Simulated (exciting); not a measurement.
# Core excitons at the Cl L₂,₃ edge of CaCl2

Wanted: the near-edge spectrum and the bound core excitons at the Cl L₂,₃ edge of CaCl2.

Method: X-ray absorption, core-level Bethe-Salpeter equation, exchange and statically screened direct term, Tamm-Dancoff, all-electron LAPW+lo LDA, in exciting sodium.

## 1. The starting structure

The structure is tetragonal, space group P4_2/mnm (No. 136). Conventional cell: a = 6.405 Å, b = 6.405 Å, c = 4.184 Å, α = 90.00°, β = 90.00°, γ = 90.00°. Nearest to Ca lie 6 Cl at 2.75 Å. Nearest to Cl lie 3 Ca at 2.75 Å. Farther neighbours and most contacts between anions are not listed.

As a file:

```cif
data_structure
_symmetry_space_group_name_H-M 'P4_2/mnm'
_symmetry_Int_Tables_number 136
_cell_length_a 6.4052
_cell_length_b 6.4052
_cell_length_c 4.1843
_cell_angle_alpha 90.000
_cell_angle_beta 90.000
_cell_angle_gamma 90.000
_cell_volume 171.67
loop_
_atom_site_label
_atom_site_type_symbol
_atom_site_symmetry_multiplicity
_atom_site_Wyckoff_symbol
_atom_site_fract_x
_atom_site_fract_y
_atom_site_fract_z
_atom_site_occupancy
Ca1 Ca 2 a 0.00000 0.00000 0.00000 1
Cl1 Cl 4 f 0.19680 0.80320 0.50000 1
```

Differences between curves are given as r.m.s. difference over r.m.s. height.

## 2. Ground state

The species files are the program's own, with muffin-tin radii set in the input.

Contents of input.xml:

```
<input>
  <title>CaCl2</title>
  <structure speciespath="." autormt="false" epslat="1.0e-5">
    <crystal>
      <basevect>12.1041464312 0.0000000000 0.0000000000</basevect>
      <basevect>0.0000000000 12.1041464312 0.0000000000</basevect>
      <basevect>0.0000000000 0.0000000000 7.9072291154</basevect>
    </crystal>
    <species speciesfile="Ca.xml" rmt="2.464">
      <atom coord="0.0000000000 0.0000000000 0.0000000000"/>
      <atom coord="0.5000000000 0.5000000000 0.5000000000"/>
    </species>
    <species speciesfile="Cl.xml" rmt="2.300">
      <atom coord="0.1967961300 0.8032038700 0.5000000000"/>
      <atom coord="0.3032038700 0.3032038700 0.0000000000"/>
      <atom coord="0.8032038700 0.1967961300 0.5000000000"/>
      <atom coord="0.6967961300 0.6967961300 0.0000000000"/>
    </species>
  </structure>
  <groundstate do="fromscratch" xctype="LDA_PW" ngridk="2 2 4" rgkmax="7" gmaxvr="14" nempty="8" swidth="0.001" maxscl="100" epsengy="1e-5"/>
</input>
```

On the command line:

```
$ OMP_NUM_THREADS=1 mpirun -n 2 exciting
```

Numbers of over 12 decimals in the logs are rounded to 6 here.

The log of the run:

```text
EXCITING SODIUM started
********************************************************************************
* Ground-state run starting from atomic densities                              *
********************************************************************************
+ Starting initialization                                                      +
[... lattice and species ...]
 Spin treatment                             :    spin-unpolarised
 Number of Bravais lattice symmetries       :      16
[...]
+ Self-consistent loop stopped                                                 +
 STATE.OUT is written
********************************************************************************
* Groundstate module stopped                                                   *
********************************************************************************
 Total time spent (seconds)                 :        47.12
- CAUTION! Warnings have been written in file WARNING.OUT !                    -
| EXCITING SODIUM stopped                                                      =
[key lines of the parts left out:]
Total energy                               :     -3198.88313070
Fermi energy                               :         0.05893989
```

Run time: 48 s. Hardware: 2 MPI ranks of Arm Neoverse V2, shared host.

The warnings file holds hints only, no warning.

The mesh shows a gap of 5.07 eV. Core levels (Dirac, from the valence top):

```csv
atom,level,energy (eV)
Ca,1s1/2,-3928.8
Ca,2s1/2,-404.2
Ca,2p1/2,-328.1
Ca,2p3/2,-324.5
Cl,1s1/2,-2732.8
Cl,2s1/2,-242.9
Cl,2p1/2,-183.9
Cl,2p3/2,-182.3
```

## 3. A richer basis for the empty states

Each species file gets more local orbitals, built from u and its energy derivative at 0.15 Ha and u at 0.9 Ha.

input.xml is that of step 2.

Contents of SPECIES.xml, added lines:

```
<lo l="L">  <!-- L = 0, 1, 2 -->
  <wf matchingOrder="0" trialEnergy="0.1500" searchE="false"/>
  <wf matchingOrder="1" trialEnergy="0.1500" searchE="false"/>
  <wf matchingOrder="0" trialEnergy="0.9000" searchE="false"/>
</lo>
```

On the command line:

```
$ OMP_NUM_THREADS=1 mpirun -n 2 exciting
```

The log of the run:

```text
EXCITING SODIUM started
********************************************************************************
* Ground-state run starting from atomic densities                              *
********************************************************************************
+ Starting initialization                                                      +
[... lattice and species ...]
 Spin treatment                             :    spin-unpolarised
 Number of Bravais lattice symmetries       :      16
[...]
+ Self-consistent loop stopped                                                 +
 STATE.OUT is written
********************************************************************************
* Groundstate module stopped                                                   *
********************************************************************************
 Total time spent (seconds)                 :        48.63
- CAUTION! Warnings have been written in file WARNING.OUT !                    -
| EXCITING SODIUM stopped                                                      =
[key lines of the parts left out:]
Total energy                               :     -3198.88727426
Fermi energy                               :         0.05949029
```

It took 50 s on 2 MPI ranks.

Against the first ground state the total energy moves by -19 meV an atom and the gap by -0.01 eV.

## 4. Screening, kernels and BSE for Cl atom 3

The absorber has nearest neighbours 3 Ca at 2.75 Å and 1 Cl at 3.57 Å (site symmetry m2m).

input.xml: that of step 3 with these lines changed.

```diff
@@ -19,3 +19,19 @@
   </structure>
-  <groundstate do="fromscratch" xctype="LDA_PW" ngridk="2 2 4" rgkmax="7" gmaxvr="14" nempty="8" swidth="0.001" maxscl="100" epsengy="1e-5"/>
+  <groundstate do="skip" xctype="LDA_PW" ngridk="2 2 4" rgkmax="7" gmaxvr="14" nempty="8" swidth="0.001" maxscl="100" epsengy="1e-5"/>
+  <xs xstype="BSE" ngridk="2 2 3" ngridq="2 2 3" vkloff="0.097 0.273 0.493" rgkmax="7" nempty="70" gqmax="3" lmaxapwwf="5" lmaxemat="3" broad="0.01654" tevout="true">
+    <energywindow intv="6.438 8.117" points="456"/>
+    <screening screentype="full" nempty="107"/>
+    <BSE xas="true" xasspecies="2" xasatom="1" xasedge="L23" bsetype="singlet" nstlxas="1 66"/>
+    <qpointset>
+      <qpoint>0 0 0</qpoint>
+    </qpointset>
+    <plan>
+      <doonly task="xsgeneigvec"/>
+      <doonly task="writepmatxs"/>
+      <doonly task="scrgeneigvec"/>
+      <doonly task="scrwritepmat"/>
+      <doonly task="screen"/>
+      <doonly task="scrcoulint"/>
+    </plan>
+  </xs>
 </input>
```

Contents of input.xml for the exchange start (cutoff and plan only):

```
  gqmax="2.5"
  <plan>
    <doonly task="exccoulint"/>
  </plan>
```

Contents of input.xml for the last start (plan only):

```
  <plan>
    <doonly task="bse"/>
  </plan>
```

On the command line:

```
$ OMP_NUM_THREADS=1 mpirun -n 2 exciting
$ OMP_NUM_THREADS=1 mpirun -n 2 exciting
$ OMP_NUM_THREADS=2 exciting
```

The log of the run:

```text
| EXCITING SODIUM started for task xsgeneigvec ( 301)                          =
One-shot GS runs for BSE calculations
One-shot GS runs for k+qmt/2 grids
Info(xsgeneigvec): Generating eigenvectors for Q-point      1
Info(xsgeneigvec): Generation of eigenvectors finished
| EXCITING SODIUM started for task writepmatxs ( 320)                          =
Info(writepmatxs): Momentum matrix elements finished
| EXCITING SODIUM started for task scrgeneigvec ( 401)                         =
One-shot GS runs for BSE calculations
One-shot GS runs for k+qmt/2 grids
[...]
Info(setup_bse_block): Setting up RR part of hamiltonian
Info(setup_bse_block): Singlet spin state
Info(bse): Diagonalizing RR Hamiltonian (TDA)
Info(bse): Invoking Lapack routine ZHEEVR
      4752 eigen solutions found in the interval:
         i1=       1 i2=    4752
Info(bse): Writing excition energies and oscillator strengths to text file.
Info(makespectrum_dist): Making spectrum using formula for coupling with time reversed AR basis.
Info(makespectrum_dist): Using formalism for vanishing momentum transfer.
Info(writederived): Writing quantities derived from the macroscopic dielectric function.
Info(bselauncher): Spectrum finished for iqmt=  1
Info(bselauncher): All done for BSE type singlet
```

Run time: 40 min. Hardware: 2 MPI ranks.

Wall time by task: xsgeneigvec 6.4 s, writepmatxs 5.8 s, scrgeneigvec 6.2 s, scrwritepmat 4.1 s, screen 2.1 min, scrcoulint 3 min, exccoulint 33 min, bse 86 s.

The Cl L₂,₃ spectrum of Cl atom 3 (energy from the Kohn–Sham onset, core level to the lowest empty state found on the meshes used, 187.19 eV; the ground-state mesh sets it, and the shifted mesh has its lowest transition 0.38 eV above it; Im ε scaled to the maximum of the singlet run; cut below the end of the band set):

```csv
E (eV),isotropic,ε ⊥ c,ε ∥ c
-4.5,0.02,0.02,0.02
-4.0,0.03,0.03,0.03
-3.5,0.04,0.04,0.04
-3.0,0.05,0.05,0.05
-2.5,0.08,0.08,0.08
-2.0,0.17,0.17,0.17
-1.5,0.39,0.40,0.37
-1.0,0.35,0.36,0.34
-0.5,0.27,0.28,0.27
0.0,0.36,0.36,0.36
0.5,0.40,0.40,0.40
1.0,0.33,0.32,0.35
1.5,0.39,0.38,0.40
2.0,0.46,0.47,0.44
2.5,0.46,0.45,0.47
3.0,0.58,0.56,0.62
3.5,0.74,0.74,0.76
4.0,0.72,0.73,0.70
4.5,0.64,0.64,0.64
5.0,0.72,0.73,0.69
5.5,0.77,0.78,0.73
6.0,0.82,0.80,0.85
6.5,0.88,0.88,0.89
7.0,0.85,0.87,0.81
7.5,0.90,0.91,0.89
8.0,0.99,1.00,0.98
8.5,0.86,0.88,0.83
9.0,0.76,0.76,0.77
9.5,0.77,0.75,0.81
10.0,0.71,0.70,0.72
10.5,0.57,0.58,0.56
11.0,0.53,0.52,0.53
11.5,0.61,0.61,0.62
12.0,0.59,0.59,0.58
12.5,0.54,0.54,0.54
13.0,0.55,0.55,0.55
13.5,0.58,0.57,0.62
14.0,0.58,0.57,0.58
14.5,0.52,0.52,0.52
15.0,0.47,0.47,0.47
15.5,0.45,0.45,0.44
16.0,0.43,0.44,0.42
16.5,0.41,0.42,0.40
17.0,0.42,0.43,0.40
17.5,0.43,0.44,0.40
18.0,0.42,0.44,0.39
```

Maxima (height): 3.7 eV (0.76), 6.4 eV (0.89), 7.9 eV (1.00), 9.5 eV (0.77), 11.6 eV (0.62), 13.7 eV (0.59) and 17.6 eV (0.43); 2 lower ones aren't listed.

The Hamiltonian has 4752 rows. The lowest groups of eigenvalues and the brightest ones, on the scale above (the program counts from the shifted mesh's onset, 0.38 eV higher). Core spinors bring spin-forbidden partners, so dark means forbidden by spin or by symmetry, and the shifted mesh splits states that symmetry would keep together:

```csv
energy (eV),states within 10 meV,relative strength
-1.584,2,0.38
-1.570,2,0.18
-1.368,4,0.45
-1.340,3,1.00
-1.330,1,0.38
-1.273,2,0.34
0.353,6,0.70
3.599,4,0.62
6.294,6,0.60
6.331,6,0.81
7.620,8,0.82
9.734,4,0.63
```

## 5. Independent particles

input.xml: that of step 4 with these lines changed.

```diff
@@ -23,3 +23,3 @@
     <screening screentype="full" nempty="107"/>
-    <BSE xas="true" xasspecies="2" xasatom="1" xasedge="L23" bsetype="singlet" nstlxas="1 66"/>
+    <BSE xas="true" xasspecies="2" xasatom="1" xasedge="L23" bsetype="IP" nstlxas="1 66"/>
     <qpointset>
@@ -28,8 +28,3 @@
     <plan>
-      <doonly task="xsgeneigvec"/>
-      <doonly task="writepmatxs"/>
-      <doonly task="scrgeneigvec"/>
-      <doonly task="scrwritepmat"/>
-      <doonly task="screen"/>
-      <doonly task="scrcoulint"/>
+      <doonly task="bse"/>
     </plan>
```

On the command line:

```
$ OMP_NUM_THREADS=2 exciting
```

The log of the run:

```text
| EXCITING SODIUM started for task bse ( 445)                                  =
Info(bselauncher): Init time:    0.622785
Info(bselauncher): Setting up and diagonalizing BSE Hamiltonian.
Info(bselauncher): Using momentum transfer vectors from list :   1 to  1
Info(bselauncher): Distributing qmt-points over   1 processes.
Info(bselauncher): BSE type: IP
Info(bselauncher): Momentum transfer list index: iqmt=  1
Info(bselauncher): Momentum transfer: vqmtl=   0.000   0.000   0.000
Info(bse): Inspecting occupations...
Info(setranges_modxs): Number of non-reduced k-points:       12
[...]
highest unoccupied state:  90
  Opening gap with a scissor of:      0.000/H      0.000/eV
Info(select_transitions): Number of participating transitions:    4752
Info(bse): Selecting transitions...
Info(bse):bsegap (eV):   187.578199
Info(bse): IP requested, nothing much to do
Info(bse): Writing excition energies and oscillator strengths to text file.
Info(makespectrum_dist): Making spectrum using formula for coupling with time reversed AR basis.
Info(makespectrum_dist): Using formalism for vanishing momentum transfer.
Info(writederived): Writing quantities derived from the macroscopic dielectric function.
Info(bselauncher): Spectrum finished for iqmt=  1
Info(bselauncher): All done for BSE type IP
```

It took 1.5 s on 2 threads.

Maxima (height): 10.1 eV (0.81), 11.4 eV (0.95), 13.1 eV (0.84) and 16.0 eV (0.82). The spectrum differs from the singlet run by 59 % r.m.s. Moving the earlier curve by +6.2 eV leaves 20 %. The highest maximum lies at 11.4 eV (0.95), against 7.9 eV (1.00).

## 6. Exchange alone

input.xml: that of step 5 with these lines changed.

```diff
@@ -23,3 +23,3 @@
     <screening screentype="full" nempty="107"/>
-    <BSE xas="true" xasspecies="2" xasatom="1" xasedge="L23" bsetype="IP" nstlxas="1 66"/>
+    <BSE xas="true" xasspecies="2" xasatom="1" xasedge="L23" bsetype="RPA" nstlxas="1 66"/>
     <qpointset>
```

On the command line:

```
$ OMP_NUM_THREADS=2 exciting
```

The log of the run:

```text
| EXCITING SODIUM started for task bse ( 445)                                  =
Info(bselauncher): Init time:    0.615162
Info(bselauncher): Setting up and diagonalizing BSE Hamiltonian.
Info(bselauncher): Using momentum transfer vectors from list :   1 to  1
Info(bselauncher): Distributing qmt-points over   1 processes.
Info(bselauncher): BSE type: RPA
Info(bselauncher): Momentum transfer list index: iqmt=  1
Info(bselauncher): Momentum transfer: vqmtl=   0.000   0.000   0.000
Info(bse): Inspecting occupations...
Info(setranges_modxs): Number of non-reduced k-points:       12
[...]
Info(setup_bse_block): Setting up RR part of hamiltonian
Info(setup_bse_block): Using RPA approximation
Info(bse): Diagonalizing RR Hamiltonian (TDA)
Info(bse): Invoking Lapack routine ZHEEVR
      4752 eigen solutions found in the interval:
         i1=       1 i2=    4752
Info(bse): Writing excition energies and oscillator strengths to text file.
Info(makespectrum_dist): Making spectrum using formula for coupling with time reversed AR basis.
Info(makespectrum_dist): Using formalism for vanishing momentum transfer.
Info(writederived): Writing quantities derived from the macroscopic dielectric function.
Info(bselauncher): Spectrum finished for iqmt=  1
Info(bselauncher): All done for BSE type RPA
```

Elapsed: 88 s, on 2 threads.

Maxima (height): 10.1 eV (0.76), 11.5 eV (0.91), 13.2 eV (0.82) and 16.0 eV (0.84). Against the independent-particle run the r.m.s. difference is 4 %.

## 7. Coarser mesh

Changed against the first singlet run: k mesh from 2×2×3 to 1×1×2.

input.xml: that of step 6 with these lines changed.

```diff
@@ -20,6 +20,6 @@
   <groundstate do="skip" xctype="LDA_PW" ngridk="2 2 4" rgkmax="7" gmaxvr="14" nempty="8" swidth="0.001" maxscl="100" epsengy="1e-5"/>
-  <xs xstype="BSE" ngridk="2 2 3" ngridq="2 2 3" vkloff="0.097 0.273 0.493" rgkmax="7" nempty="70" gqmax="3" lmaxapwwf="5" lmaxemat="3" broad="0.01654" tevout="true">
+  <xs xstype="BSE" ngridk="1 1 2" ngridq="1 1 2" vkloff="0.097 0.273 0.493" rgkmax="7" nempty="70" gqmax="3" lmaxapwwf="5" lmaxemat="3" broad="0.01654" tevout="true">
     <energywindow intv="6.438 8.117" points="456"/>
     <screening screentype="full" nempty="107"/>
-    <BSE xas="true" xasspecies="2" xasatom="1" xasedge="L23" bsetype="RPA" nstlxas="1 66"/>
+    <BSE xas="true" xasspecies="2" xasatom="1" xasedge="L23" bsetype="singlet" nstlxas="1 66"/>
     <qpointset>
@@ -28,3 +28,8 @@
     <plan>
-      <doonly task="bse"/>
+      <doonly task="xsgeneigvec"/>
+      <doonly task="writepmatxs"/>
+      <doonly task="scrgeneigvec"/>
+      <doonly task="scrwritepmat"/>
+      <doonly task="screen"/>
+      <doonly task="scrcoulint"/>
     </plan>
```

Contents of input.xml for the exchange start (cutoff and plan only):

```
  gqmax="2.5"
  <plan>
    <doonly task="exccoulint"/>
  </plan>
```

Contents of input.xml for the last start (plan only):

```
  <plan>
    <doonly task="bse"/>
  </plan>
```

On the command line:

```
$ OMP_NUM_THREADS=1 mpirun -n 2 exciting
$ OMP_NUM_THREADS=1 mpirun -n 2 exciting
$ OMP_NUM_THREADS=2 exciting
```

The log of the run:

```text
| EXCITING SODIUM started for task xsgeneigvec ( 301)                          =
One-shot GS runs for BSE calculations
One-shot GS runs for k+qmt/2 grids
Info(xsgeneigvec): Generating eigenvectors for Q-point      1
Info(xsgeneigvec): Generation of eigenvectors finished
| EXCITING SODIUM started for task writepmatxs ( 320)                          =
Info(writepmatxs): Momentum matrix elements finished
| EXCITING SODIUM started for task scrgeneigvec ( 401)                         =
One-shot GS runs for BSE calculations
One-shot GS runs for k+qmt/2 grids
[...]
Info(setup_bse_block): Setting up RR part of hamiltonian
Info(setup_bse_block): Singlet spin state
Info(bse): Diagonalizing RR Hamiltonian (TDA)
Info(bse): Invoking Lapack routine ZHEEVR
       792 eigen solutions found in the interval:
         i1=       1 i2=     792
Info(bse): Writing excition energies and oscillator strengths to text file.
Info(makespectrum_dist): Making spectrum using formula for coupling with time reversed AR basis.
Info(makespectrum_dist): Using formalism for vanishing momentum transfer.
Info(writederived): Writing quantities derived from the macroscopic dielectric function.
Info(bselauncher): Spectrum finished for iqmt=  1
Info(bselauncher): All done for BSE type singlet
```

It took 6.6 min on 2 MPI ranks.

Wall time by task: xsgeneigvec 3.8 s, writepmatxs 3.7 s, scrgeneigvec 3.2 s, scrwritepmat 3.4 s, screen 16 s, scrcoulint 19 s, exccoulint 5.7 min, bse 1.1 s.

These settings are cheaper. The spectrum differs from the singlet run by 13 % r.m.s. The highest maximum lies at 7.5 eV (1.02), against 7.9 eV (1.00). The first bright state moves from -1.58 to -1.72 eV. The lowest bare transition of this run lies at 0.63 eV, against 0.38. A coarse mesh samples few band energies, and it inflates the long-range part of the attraction.

```csv
E (eV),first run,this run
-4.0,0.03,0.03
-3.0,0.05,0.06
-2.0,0.17,0.21
-1.0,0.35,0.29
0.0,0.36,0.36
1.0,0.33,0.29
2.0,0.46,0.45
3.0,0.58,0.66
4.0,0.72,0.56
5.0,0.72,0.70
6.0,0.82,0.93
7.0,0.85,0.93
8.0,0.99,0.86
9.0,0.76,0.80
10.0,0.71,0.65
11.0,0.53,0.70
12.0,0.59,0.65
13.0,0.55,0.58
14.0,0.58,0.51
15.0,0.47,0.42
16.0,0.43,0.42
17.0,0.42,0.43
18.0,0.42,0.48
```

## 8. From independent particles to the full kernel

```csv
level,curve passes 0.15 (eV),highest maximum (eV),its height
IP,1.9,11.4,0.95
RPA,2.0,11.5,0.91
singlet,-2.0,7.9,1.00
```

```csv
E (eV),IP,RPA,singlet
-4.0,0.01,0.01,0.03
-3.0,0.01,0.01,0.05
-2.0,0.01,0.01,0.17
-1.0,0.02,0.02,0.35
0.0,0.05,0.04,0.36
1.0,0.12,0.11,0.33
2.0,0.16,0.15,0.46
3.0,0.17,0.16,0.58
4.0,0.18,0.17,0.72
5.0,0.25,0.23,0.72
6.0,0.29,0.27,0.82
7.0,0.34,0.31,0.85
8.0,0.43,0.40,0.99
9.0,0.55,0.50,0.76
10.0,0.80,0.75,0.71
11.0,0.83,0.78,0.53
12.0,0.79,0.78,0.59
13.0,0.82,0.80,0.55
14.0,0.73,0.73,0.58
15.0,0.80,0.79,0.47
16.0,0.82,0.83,0.43
17.0,0.76,0.78,0.42
18.0,0.70,0.73,0.42
```

## 9. Outcome

| Property | Result |
| --- | --- |
| absorber and edge | Cl L₂,₃, atom 3 |
| surroundings | nearest neighbours 3 Ca at 2.75 Å and 1 Cl at 3.57 Å (site symmetry m2m) |
| first bright state | -1.58 eV from the Kohn–Sham onset, on this mesh |
| highest maximum | 7.9 eV |
| cost of the BSE run | 40 min on 2 MPI ranks of Arm Neoverse V2, shared host; the last task ran on as many threads |

Is a core exciton bound? Yes on this mesh: the first bright state (over 5 % of the brightest) lies at -1.58 eV from the Kohn–Sham onset and at -1.97 eV from the lowest bare transition of its own mesh. Exchange alone changes the independent-particle spectrum by 4 % r.m.s. Binding energies aren't converged on 12 k points, and fine structure above the first lines is partly noise of the mesh. Exchange and the short-range direct term aren't converged in the kernel cutoff. The zero comes from the unshifted 2×2×4 ground-state mesh; it is exact only where the band minimum lies on that mesh. The conduction states carry no spin here, so the exchange coupling to the spinor core hole is only partly held. The Kohn–Sham onset, 187 eV, is no photon energy: the scale needs a rigid shift. No quasiparticle correction widens the gap or stretches the bands. Vibrations and energy-dependent lifetimes are left out. The structure is a Materials Project entry, computed there, and may be a hypothetical form.

[Banner, clock and machine lines of the logs are left out without a mark of their own.]

[Logs are printed without paths, hosts, clocks, repeated set-up lines and the standing remarks that a program may print on its own settings, such as how far it seeks lower states.]

[Hosts, paths, dates, database ids (printed as entryN), source tags and the programs' standing remarks are cut or masked in the printed files.]
